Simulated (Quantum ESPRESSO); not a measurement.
# Magnetic state of VRu from several starts

Wanted: the moments of VRu and the energy of each order that was tried.

Program: Quantum ESPRESSO 7.5. Level of theory: PBE; plane waves with GBRV 1.5 PBE potentials, no spin-orbit coupling. Results are calculated unless marked as measured.

**1. Starting point**

It takes space group P4/mmm (No. 123, tetragonal). The conventional cell has a = 2.944 Å, b = 2.944 Å, c = 3.126 Å, α = 90.00°, β = 90.00°, γ = 90.00°. V has 8 Ru at 2.60 Å nearest. Ru has 8 V at 2.60 Å nearest. Farther neighbours are not listed.

As a file:

```cif
data_structure
_symmetry_space_group_name_H-M 'P4/mmm'
_symmetry_Int_Tables_number 123
_cell_length_a 2.9440
_cell_length_b 2.9440
_cell_length_c 3.1260
_cell_angle_alpha 90.000
_cell_angle_beta 90.000
_cell_angle_gamma 90.000
_cell_volume 27.09
loop_
_atom_site_label
_atom_site_type_symbol
_atom_site_symmetry_multiplicity
_atom_site_Wyckoff_symbol
_atom_site_fract_x
_atom_site_fract_y
_atom_site_fract_z
_atom_site_occupancy
V1 V 1 d 0.50000 0.50000 0.50000 1
Ru1 Ru 1 a 0.00000 0.00000 0.00000 1
```

The cell comes from the Crystallography Open Database.

**2. Run 1 (ferro ++)**

The signs are those of the starting moments on the seeded atoms, the atoms that are given a moment.

Input file pw.in:

```
&CONTROL
  calculation = 'scf'
  prefix = 'pwscf'
  outdir = './tmp'
  pseudo_dir = './pseudo'
  disk_io = 'nowf'
/
&SYSTEM
  ibrav = 0
  celldm(1) = 8
  nat = 2
  ntyp = 2
  ecutwfc = 40
  ecutrho = 280
  nbnd = 23
  occupations = 'smearing'
  smearing = 'fd'
  degauss = 0.00734986
  nspin = 2
  starting_magnetization(1) = 0.1154
  starting_magnetization(2) = 0.0938
/
&ELECTRONS
  conv_thr = 4d-09
  electron_maxstep = 150
  mixing_beta = 0.3
/
ATOMIC_SPECIES
V      50.9415 v_pbe_v1.4.uspp.F.UPF
Ru    101.0700 ru_pbe_v1.2.uspp.F.UPF
CELL_PARAMETERS alat
   0.6954192138623    0.0000000000000    0.0000000000000
   0.0000000000000    0.6954192138623    0.0000000000000
   0.0000000000000    0.0000000000000    0.7384104831975
ATOMIC_POSITIONS crystal
V       0.5000000000    0.5000000000    0.5000000000
Ru      0.0000000000    0.0000000000    0.0000000000
K_POINTS automatic
10 10 10 0 0 0
```

The run is started by

```console
OMP_NUM_THREADS=1 mpirun -n 2 pw.x -nk 2 -in pw.in > pw.out
```

What it wrote:

```text
Program PWSCF v.7.5 starts

     Message from routine setup:
     using ibrav=0 with symmetry is DISCOURAGED, use correct ibrav instead

     K-points division:     npool     =       2
     Subspace diagonalization in iterative solution of the eigenvalue problem:

     G-vector sticks info
     --------------------
     sticks:   dense  smooth     PW     G-vecs:    dense   smooth      PW
     Sum         681     401    137                14495     6255    1197

     Using Slab Decomposition

     bravais-lattice index     =            0
     lattice parameter (alat)  =       8.0000  a.u.
     unit-cell volume          =     182.8358 (a.u.)^3
     number of atoms/cell      =            2
     number of atomic types    =            2
     number of electrons       =        29.00
     number of Kohn-Sham states=           23
     kinetic-energy cutoff     =      40.0000  Ry
     charge density cutoff     =     280.0000  Ry
     scf convergence threshold =      4.0E-09
     mixing beta               =       0.3000
     number of iterations used =            8  plain     mixing
     Exchange-correlation= SLA  PW   PBE  PBE
                           (   1   4   3   4   0   0   0)

     celldm(1)=   8.000000  celldm(2)=   0.000000  celldm(3)=   0.000000
     celldm(4)=   0.000000  celldm(5)=   0.000000  celldm(6)=   0.000000

     crystal axes: (cart. coord. in units of alat)
               a(1) = (   0.695419   0.000000   0.000000 )
               a(2) = (   0.000000   0.695419   0.000000 )
               a(3) = (   0.000000   0.000000   0.738410 )

     reciprocal axes: (cart. coord. in units 2 pi/alat)
               b(1) = (  1.437982  0.000000  0.000000 )
               b(2) = (  0.000000  1.437982  0.000000 )
               b(3) = (  0.000000  0.000000  1.354260 )

     PseudoPot. # 1 for V  read from file:
     v_pbe_v1.4.uspp.F.UPF
     Pseudo is Ultrasoft + core correction, Zval = 13.0
     Generated by new atomic code, or converted to UPF format
     Using radial grid of  853 points,  6 beta functions with:
                l(1) =   0
                l(2) =   0
                l(3) =   1
                l(4) =   1
                l(5) =   2
                l(6) =   2
     Q(r) pseudized with  8 coefficients,  rinner =    1.100   1.100   1.100
                                                       1.100   1.100

     PseudoPot. # 2 for Ru read from file:
     ru_pbe_v1.2.uspp.F.UPF
     Pseudo is Ultrasoft + core correction, Zval = 16.0
     Generated by new atomic code, or converted to UPF format
     Using radial grid of  967 points,  6 beta functions with:
                l(1) =   0
                l(2) =   0
                l(3) =   1
                l(4) =   1
                l(5) =   2
                l(6) =   2
     Q(r) pseudized with  8 coefficients,  rinner =    1.300   1.300   1.300
                                                       1.300   1.300

     atomic species   valence    mass     pseudopotential
     V                13.00    50.94150     V ( 1.00)
     Ru               16.00   101.07000     Ru( 1.00)

     Starting magnetic structure
     atomic species   magnetization
     V               0.115
     Ru              0.094

     16 Sym. Ops., with inversion, found

   Cartesian axes

     site n.     atom                  positions (alat units)
         1        V      tau(   1) = (   0.3477096   0.3477096   0.3692052  )
         2        Ru     tau(   2) = (   0.0000000   0.0000000   0.0000000  )

     number of k points=   126  Fermi-Dirac smearing, width (Ry)=  0.0073

     Number of k-points >= 100: set verbosity='high' to print them.

     Dense  grid:    14495 G-vectors     FFT dimensions: (  30,  30,  32)

     Smooth grid:     6255 G-vectors     FFT dimensions: (  24,  24,  24)

     Check: negative core charge=   -0.000002
     Generating pointlists ...
     new r_m :   0.2537 (alat units)  2.0292 (a.u.) for type    1
     new r_m :   0.2537 (alat units)  2.0292 (a.u.) for type    2

     Initial potential from superposition of free atoms

     starting charge      27.9988, renormalised to      29.0000

     negative rho (up, down):  4.401E-02 3.646E-02
     Starting wfcs are   23 randomized atomic wfcs

     Self-consistent Calculation

     iteration #  1     ecut=    40.00 Ry     beta= 0.30
     Davidson diagonalization with overlap
     ethr =  1.00E-02,  avg # of iterations =  4.1

     negative rho (up, down):  4.287E-02 3.774E-02

     total energy              =    -339.27484163 Ry
     estimated scf accuracy    <       1.18210023 Ry

     total magnetization       =     0.81 Bohr mag/cell
     absolute magnetization    =     0.81 Bohr mag/cell

     iteration #  2     ecut=    40.00 Ry     beta= 0.30
     Davidson diagonalization with overlap
     ethr =  4.08E-03,  avg # of iterations =  1.8

     negative rho (up, down):  4.222E-02 3.910E-02

     total energy              =    -339.30402004 Ry
     estimated scf accuracy    <       0.21388982 Ry

     total magnetization       =     0.89 Bohr mag/cell
     absolute magnetization    =     0.90 Bohr mag/cell

     iteration #  3     ecut=    40.00 Ry     beta= 0.30
     Davidson diagonalization with overlap
     ethr =  7.38E-04,  avg # of iterations =  2.3

     negative rho (up, down):  4.184E-02 3.946E-02

     total energy              =    -339.30940050 Ry
     estimated scf accuracy    <       0.67989179 Ry

     total magnetization       =     0.77 Bohr mag/cell
     absolute magnetization    =     0.78 Bohr mag/cell

     [... further iterations left out ...]

     iteration # 16     ecut=    40.00 Ry     beta= 0.30
     Davidson diagonalization with overlap
     ethr =  7.74E-10,  avg # of iterations =  2.5

     negative rho (up, down):  4.078E-02 4.077E-02

     total energy              =    -339.36933213 Ry
     estimated scf accuracy    <       0.00000015 Ry

     total magnetization       =     0.02 Bohr mag/cell
     absolute magnetization    =     0.02 Bohr mag/cell

     iteration # 17     ecut=    40.00 Ry     beta= 0.30
     Davidson diagonalization with overlap
     ethr =  5.03E-10,  avg # of iterations =  3.1

     negative rho (up, down):  4.078E-02 4.078E-02

     total energy              =    -339.36934654 Ry
     estimated scf accuracy    <       0.00000011 Ry

     total magnetization       =    -0.01 Bohr mag/cell
     absolute magnetization    =     0.01 Bohr mag/cell

     iteration # 18     ecut=    40.00 Ry     beta= 0.30
     Davidson diagonalization with overlap
     ethr =  3.85E-10,  avg # of iterations =  2.4

     negative rho (up, down):  4.078E-02 4.078E-02

     total energy              =    -339.36935027 Ry
     estimated scf accuracy    <          4.7E-09 Ry

     total magnetization       =     0.00 Bohr mag/cell
     absolute magnetization    =     0.00 Bohr mag/cell

     iteration # 19     ecut=    40.00 Ry     beta= 0.30
     Davidson diagonalization with overlap
     ethr =  1.62E-11,  avg # of iterations =  2.2

     negative rho (up, down):  4.078E-02 4.078E-02

     Magnetic moment per site  (integrated on atomic sphere of radius R)
     atom   1 (R=0.254)  charge= 11.2659  magn=  0.0009
     atom   2 (R=0.254)  charge= 13.8166  magn=  0.0001

     End of self-consistent calculation

     Number of k-points >= 100: set verbosity='high' to print the bands.

     the Fermi energy is    20.7480 ev

!    total energy              =    -339.36935041 Ry
     estimated scf accuracy    <          2.9E-09 Ry
     smearing contrib. (-TS)   =      -0.00773155 Ry
     internal energy E=F+TS    =    -339.36161886 Ry

     The total energy is F=E-TS. E is the sum of the following terms:
     one-electron contribution =     -80.40525855 Ry
     hartree contribution      =      57.83763765 Ry
     xc contribution           =     -45.57600321 Ry
     ewald contribution        =    -271.21799475 Ry

     total magnetization       =     0.00 Bohr mag/cell
     absolute magnetization    =     0.00 Bohr mag/cell

     convergence has been achieved in  19 iterations

=------------------------------------------------------------------------------=
   JOB DONE.
=------------------------------------------------------------------------------=
```

The job ended after 60 s (2 MPI ranks of Arm Neoverse V1, shared host; peak memory 0.22 GiB; 2 min of CPU time).

Spin moment in the atom's sphere by atom:

```csv
atom,spin moment in the atom's sphere (μB)
V1,0.0009
Ru2,0.0001
```

Numbers from this step:

```yaml
smearing_term_ts: 0.1052 eV
magnetization: 0 μB
absolute_magnetization: 0 μB
final_state: non-magnetic
```

**3. Run 2, typed as antiferro q=(1/2,1/2,0) +−+−**

The cell is doubled to 4 atoms to hold this order. The wavevector q is in fractions of the reciprocal vectors of the crystal's primitive cell, as the cells of these inputs are built from it; moments change sign between cells as cos(2π q·R).

Input file pw.in:

```
&CONTROL
  calculation = 'scf'
  prefix = 'pwscf'
  outdir = './tmp'
  pseudo_dir = './pseudo'
  disk_io = 'nowf'
/
&SYSTEM
  ibrav = 0
  celldm(1) = 8
  nat = 4
  ntyp = 4
  ecutwfc = 40
  ecutrho = 280
  nbnd = 38
  occupations = 'smearing'
  smearing = 'fd'
  degauss = 0.00734986
  nspin = 2
  starting_magnetization(1) = 0.1154
  starting_magnetization(2) = -0.1154
  starting_magnetization(3) = 0.0938
  starting_magnetization(4) = -0.0938
/
&ELECTRONS
  conv_thr = 8d-09
  electron_maxstep = 150
  mixing_beta = 0.3
/
ATOMIC_SPECIES
V1     50.9415 v_pbe_v1.4.uspp.F.UPF
V2     50.9415 v_pbe_v1.4.uspp.F.UPF
Ru1   101.0700 ru_pbe_v1.2.uspp.F.UPF
Ru2   101.0700 ru_pbe_v1.2.uspp.F.UPF
CELL_PARAMETERS alat
   1.3908384277246    0.0000000000000    0.0000000000000
   0.6954192138623    0.6954192138623    0.0000000000000
   0.0000000000000    0.0000000000000    0.7384104831975
ATOMIC_POSITIONS crystal
V1      0.0000000000    0.5000000000    0.5000000000
V2      0.5000000000    0.5000000000    0.5000000000
Ru1     0.0000000000    0.0000000000    0.0000000000
Ru2     0.5000000000    0.0000000000    0.0000000000
K_POINTS automatic
5 10 10 0 0 0
```

What it wrote:

```text
[banner, memory and clock lines left out]
Program PWSCF v.7.5 starts

     Message from routine setup:
     using ibrav=0 with symmetry is DISCOURAGED, use correct ibrav instead

     bravais-lattice index     =            0
     lattice parameter (alat)  =       8.0000  a.u.
     unit-cell volume          =     365.6716 (a.u.)^3
     number of atoms/cell      =            4
     number of atomic types    =            4
     number of electrons       =        58.00
     number of Kohn-Sham states=           38
     kinetic-energy cutoff     =      40.0000  Ry
     charge density cutoff     =     280.0000  Ry
     scf convergence threshold =      8.0E-09
     mixing beta               =       0.3000
     number of iterations used =            8  plain     mixing
     Exchange-correlation= SLA  PW   PBE  PBE
                           (   1   4   3   4   0   0   0)

     celldm(1)=   8.000000  celldm(2)=   0.000000  celldm(3)=   0.000000
     celldm(4)=   0.000000  celldm(5)=   0.000000  celldm(6)=   0.000000

     crystal axes: (cart. coord. in units of alat)
               a(1) = (   1.390838   0.000000   0.000000 )
               a(2) = (   0.695419   0.695419   0.000000 )
               a(3) = (   0.000000   0.000000   0.738410 )

     reciprocal axes: (cart. coord. in units 2 pi/alat)
               b(1) = (  0.718991 -0.718991  0.000000 )
               b(2) = (  0.000000  1.437982  0.000000 )
               b(3) = (  0.000000  0.000000  1.354260 )

     PseudoPot. # 1 for V  read from file:
     v_pbe_v1.4.uspp.F.UPF
     Pseudo is Ultrasoft + core correction, Zval = 13.0

     PseudoPot. # 2 for V  read from file:
     v_pbe_v1.4.uspp.F.UPF
     Pseudo is Ultrasoft + core correction, Zval = 13.0

     PseudoPot. # 3 for Ru read from file:
     ru_pbe_v1.2.uspp.F.UPF
     Pseudo is Ultrasoft + core correction, Zval = 16.0

     PseudoPot. # 4 for Ru read from file:
     ru_pbe_v1.2.uspp.F.UPF
     Pseudo is Ultrasoft + core correction, Zval = 16.0

     atomic species   valence    mass     pseudopotential
     V1               13.00    50.94150     V ( 1.00)
     V2               13.00    50.94150     V ( 1.00)
     Ru1              16.00   101.07000     Ru( 1.00)
     Ru2              16.00   101.07000     Ru( 1.00)

     Starting magnetic structure
     atomic species   magnetization
     V1              0.115
     V2             -0.115
     Ru1             0.094
     Ru2            -0.094

      8 Sym. Ops., with inversion, found

   Cartesian axes

     site n.     atom                  positions (alat units)
         1        V1     tau(   1) = (   0.3477096   0.3477096   0.3692052  )
         2        V2     tau(   2) = (   1.0431288   0.3477096   0.3692052  )
         3        Ru1    tau(   3) = (   0.0000000   0.0000000   0.0000000  )
         4        Ru2    tau(   4) = (   0.6954192   0.0000000   0.0000000  )

     number of k points=   108  Fermi-Dirac smearing, width (Ry)=  0.0073

     Number of k-points >= 100: set verbosity='high' to print them.

     Dense  grid:    28951 G-vectors     FFT dimensions: (  60,  45,  32)

     Smooth grid:    12527 G-vectors     FFT dimensions: (  45,  32,  24)

     Check: negative core charge=   -0.000002
     Generating pointlists ...
     new r_m :   0.2537 (alat units)  2.0292 (a.u.) for type    1
     new r_m :   0.2537 (alat units)  2.0292 (a.u.) for type    2
     new r_m :   0.2537 (alat units)  2.0292 (a.u.) for type    3
     new r_m :   0.2537 (alat units)  2.0292 (a.u.) for type    4

     Initial potential from superposition of free atoms

     starting charge      55.9975, renormalised to      58.0000

     negative rho (up, down):  7.682E-02 7.682E-02
     Starting wfcs are   46 randomized atomic wfcs

     Self-consistent Calculation

     iteration #  1     ecut=    40.00 Ry     beta= 0.30
     Davidson diagonalization with overlap
     ethr =  1.00E-02,  avg # of iterations =  2.0

     negative rho (up, down):  7.716E-02 7.716E-02

     total energy              =    -678.58110286 Ry
     estimated scf accuracy    <       2.27371358 Ry

     total magnetization       =     0.00 Bohr mag/cell
     absolute magnetization    =     2.03 Bohr mag/cell

     iteration #  2     ecut=    40.00 Ry     beta= 0.30
     Davidson diagonalization with overlap
     ethr =  3.92E-03,  avg # of iterations =  2.0

     negative rho (up, down):  7.811E-02 7.811E-02

     total energy              =    -678.58573068 Ry
     estimated scf accuracy    <       0.45428610 Ry

     total magnetization       =    -0.00 Bohr mag/cell
     absolute magnetization    =     2.33 Bohr mag/cell

     [... further iterations left out ...]

     iteration # 20     ecut=    40.00 Ry     beta= 0.30
     Davidson diagonalization with overlap
     ethr =  2.16E-10,  avg # of iterations =  2.7

     negative rho (up, down):  7.821E-02 7.821E-02

     total energy              =    -678.73870132 Ry
     estimated scf accuracy    <       0.00000003 Ry

     total magnetization       =    -0.00 Bohr mag/cell
     absolute magnetization    =     0.00 Bohr mag/cell

     iteration # 21     ecut=    40.00 Ry     beta= 0.30
     Davidson diagonalization with overlap
     ethr =  5.43E-11,  avg # of iterations =  2.0

     negative rho (up, down):  7.821E-02 7.821E-02

     Magnetic moment per site  (integrated on atomic sphere of radius R)
     atom   1 (R=0.254)  charge= 11.2659  magn= -0.0007
     atom   2 (R=0.254)  charge= 11.2658  magn= -0.0012
     atom   3 (R=0.254)  charge= 13.8179  magn= -0.0001
     atom   4 (R=0.254)  charge= 13.8179  magn=  0.0001

     End of self-consistent calculation

     Number of k-points >= 100: set verbosity='high' to print the bands.

     the Fermi energy is    20.7480 ev

!    total energy              =    -678.73870133 Ry
     estimated scf accuracy    <          3.2E-09 Ry
     smearing contrib. (-TS)   =      -0.01546301 Ry
     internal energy E=F+TS    =    -678.72323832 Ry

     The total energy is F=E-TS. E is the sum of the following terms:
     one-electron contribution =    -160.81029645 Ry
     hartree contribution      =     115.67500142 Ry
     xc contribution           =     -91.15195379 Ry
     ewald contribution        =    -542.43598949 Ry

     total magnetization       =    -0.00 Bohr mag/cell
     absolute magnetization    =     0.00 Bohr mag/cell

     convergence has been achieved in  21 iterations
```

Run time: 3.8 min. Hardware: 2 MPI ranks; peak memory 0.43 GiB; 7.7 min of CPU time.

Spin moment in the atom's sphere by atom:

```csv
atom,spin moment in the atom's sphere (μB)
V1,-0.0007
V2,-0.0012
Ru3,-0.0001
Ru4,0.0001
```

Read from the output:

| Item | Value |
| --- | --- |
| smearing term TS | 0.2104 eV |
| magnetization | 0 μB |
| absolute magnetization | 0 μB |
| final state | non-magnetic |

**4. Run 3, typed as antiferro q=(0,1/2,1/2) +−+−**

This order needs a doubled cell of 4 atoms.

Edit pw.in of step 3 so:

```diff
@@ -35,11 +35,11 @@
 CELL_PARAMETERS alat
-   1.3908384277246    0.0000000000000    0.0000000000000
-   0.6954192138623    0.6954192138623    0.0000000000000
-   0.0000000000000    0.0000000000000    0.7384104831975
+   0.6954192138623    0.0000000000000    0.0000000000000
+   0.0000000000000    1.3908384277246    0.0000000000000
+   0.0000000000000    0.6954192138623    0.7384104831975
 ATOMIC_POSITIONS crystal
-V1      0.0000000000    0.5000000000    0.5000000000
+V1      0.5000000000    0.0000000000    0.5000000000
 V2      0.5000000000    0.5000000000    0.5000000000
 Ru1     0.0000000000    0.0000000000    0.0000000000
-Ru2     0.5000000000    0.0000000000    0.0000000000
+Ru2     0.0000000000    0.5000000000    0.0000000000
 K_POINTS automatic
-5 10 10 0 0 0
+10 5 10 0 0 0
```

What it wrote:

```text
     [... lines left out ...]
Program PWSCF v.7.5 starts
     [... lines left out ...]
     number of atoms/cell      =            4
     [... lines left out ...]
     number of electrons       =        58.00
     number of Kohn-Sham states=           38
     kinetic-energy cutoff     =      40.0000  Ry
     charge density cutoff     =     280.0000  Ry
     scf convergence threshold =      8.0E-09
     [... lines left out ...]
      4 Sym. Ops., with inversion, found
     [... lines left out ...]
     number of k points=   156  Fermi-Dirac smearing, width (Ry)=  0.0073
     [... lines left out ...]
     iteration # 23     ecut=    40.00 Ry     beta= 0.30
     [... lines left out ...]
     Magnetic moment per site  (integrated on atomic sphere of radius R)
     atom   1 (R=0.254)  charge= 11.2659  magn= -0.0068
     atom   2 (R=0.254)  charge= 11.2659  magn= -0.0072
     atom   3 (R=0.254)  charge= 13.8176  magn=  0.0003
     atom   4 (R=0.254)  charge= 13.8176  magn=  0.0002
     [... lines left out ...]
     the Fermi energy is    20.7480 ev
!    total energy              =    -678.73870115 Ry
     estimated scf accuracy    <          3.1E-09 Ry
     smearing contrib. (-TS)   =      -0.01546275 Ry
     [... lines left out ...]
     total magnetization       =    -0.02 Bohr mag/cell
     absolute magnetization    =     0.02 Bohr mag/cell
     convergence has been achieved in  23 iterations
```

Wall time 7.7 min (2 MPI ranks); peak memory 0.51 GiB.

Spin moment in the atom's sphere by atom:

```csv
atom,spin moment in the atom's sphere (μB)
V1,-0.0068
V2,-0.0072
Ru3,0.0003
Ru4,0.0002
```

Numbers from this step:

```yaml
smearing_term_ts: 0.2104 eV
magnetization: -0.015 μB
absolute_magnetization: 0.017 μB
final_state: non-magnetic
```

(Continued in part 2 of 2.)

[Logs and program files are shortened in this print: banners, set-up blocks, solver, clock and traceback lines can be left out without a mark of their own.]

[Logs are printed without paths, hosts, clocks, repeated set-up lines and the standing remarks that a program may print on its own settings, such as how far it seeks lower states.]

[Hosts, paths, dates, database ids (printed as entryN), source tags and the programs' standing remarks are cut or masked in the printed files.]

[Where a cell is said to come from a database of computed structures, the database is the Materials Project.]
